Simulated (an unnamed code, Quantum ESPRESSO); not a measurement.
```
! title: Mode couplings of HfCo (Pm-3m) in a second program
! method: DFT PBEsol, scalar-relativistic, plane waves, PAW (and 1 further level or step)
! program: the unnamed code and Quantum ESPRESSO 7.5
! settings of one run: cutoff 420 eV, 6×6×6 k-mesh, Methfessel-Paxton occupations, smearing width 0.2 eV, 8×8×8 scattering mesh, electron occupations off, 2×2×2 q-mesh
! notes: The resistivity is not converged: the component that moves most changes by 103 % between the two finest meshes at 300 K. No spin–orbit coupling, which matters for Hf. In the run quoted no mode is imaginary at the wavevectors of the 2×2×2 mesh; wavevectors off that mesh are interpolated. Only scattering by harmonic phonons counts; impurities, grain boundaries and thermal expansion are left out.
! run: PBEsol, q 2×2×2, k 6×6×6, scattering 8×8×8 (Methfessel–Paxton smearing of 0.2 eV)
! coupling constant λ: 0.676
! log mean phonon energy ħω_log: 15.3 meV
! states at the Fermi level: 1.00 states/eV/spin/cell
! resistivity at 300 K: 21.4 μΩ cm
! Drude plasma energy: 5.92 eV
! resistivity times mean free path: 6.88 × 10⁻¹⁶ Ω m²
! Hall coefficient at 300 K: -12 × 10⁻¹¹ m³/C
! change between its two finest scattering meshes: λ 52 %, resistivity at 300 K 103 %
! time of that run: 25 s
! coupling λ by Gaussian sums at 0.2 eV, Quantum ESPRESSO, GBRV, cutoff 707 eV, q 2×2×2, k 6×6×6: 0.417
! coupling λ by Gaussian sums at 0.2 eV, Quantum ESPRESSO, GBRV, cutoff 340 eV, q 2×2×2, k 6×6×6: 0.611
! coupling λ by Gaussian sums at 0.2 eV, Quantum ESPRESSO, GBRV, cutoff 707 eV, q 2×2×2, k 10×10×10: 0.785
CELL_PARAMETERS angstrom
3.10865 0.00000 0.00000
0.00000 3.10865 0.00000
0.00000 0.00000 3.10865
ATOMIC_POSITIONS crystal
Hf 0.50000 0.50000 0.50000
Co 0.00000 0.00000 0.00000
```

Measured cost of this study's runs, whether or not they are used above (HfCo, 2 atoms), on shared hosts:

| program | run | level | k-mesh | cutoff | q-mesh | dense mesh | hardware | wall time |
| --- | --- | --- | --- | --- | --- | --- | --- | --- |
| unnamed code | SCF | PBEsol, spin-polarised | 6×6×6 | 420 eV | – | – | 4 threads of Arm Neoverse V2 | 5.9 s |
| unnamed code | cell relaxation | PBEsol | 6×6×6 | 420 eV | – | – | 4 threads of Arm Neoverse V2 | 2 s |
| unnamed code | cell relaxation | PBEsol | 10×10×10 | 420 eV | – | – | 4 threads of Arm Neoverse V2 | 2.8 s |
| unnamed code | DFPT phonons and electron-phonon coupling | PBEsol | 6×6×6 | 420 eV | 2×2×2 | 8×8×8 | 4 threads of Arm Neoverse V2 | 25 s |

Each time is that of one step. Some steps read the files of earlier runs, which need not all be listed here.

[Logs are printed without paths, hosts, clocks, repeated set-up lines and the standing remarks that a program may print on its own settings, such as how far it seeks lower states.]

[Hosts, paths, dates, database ids (printed as entryN), source tags and the programs' standing remarks are cut or masked in the printed files.]
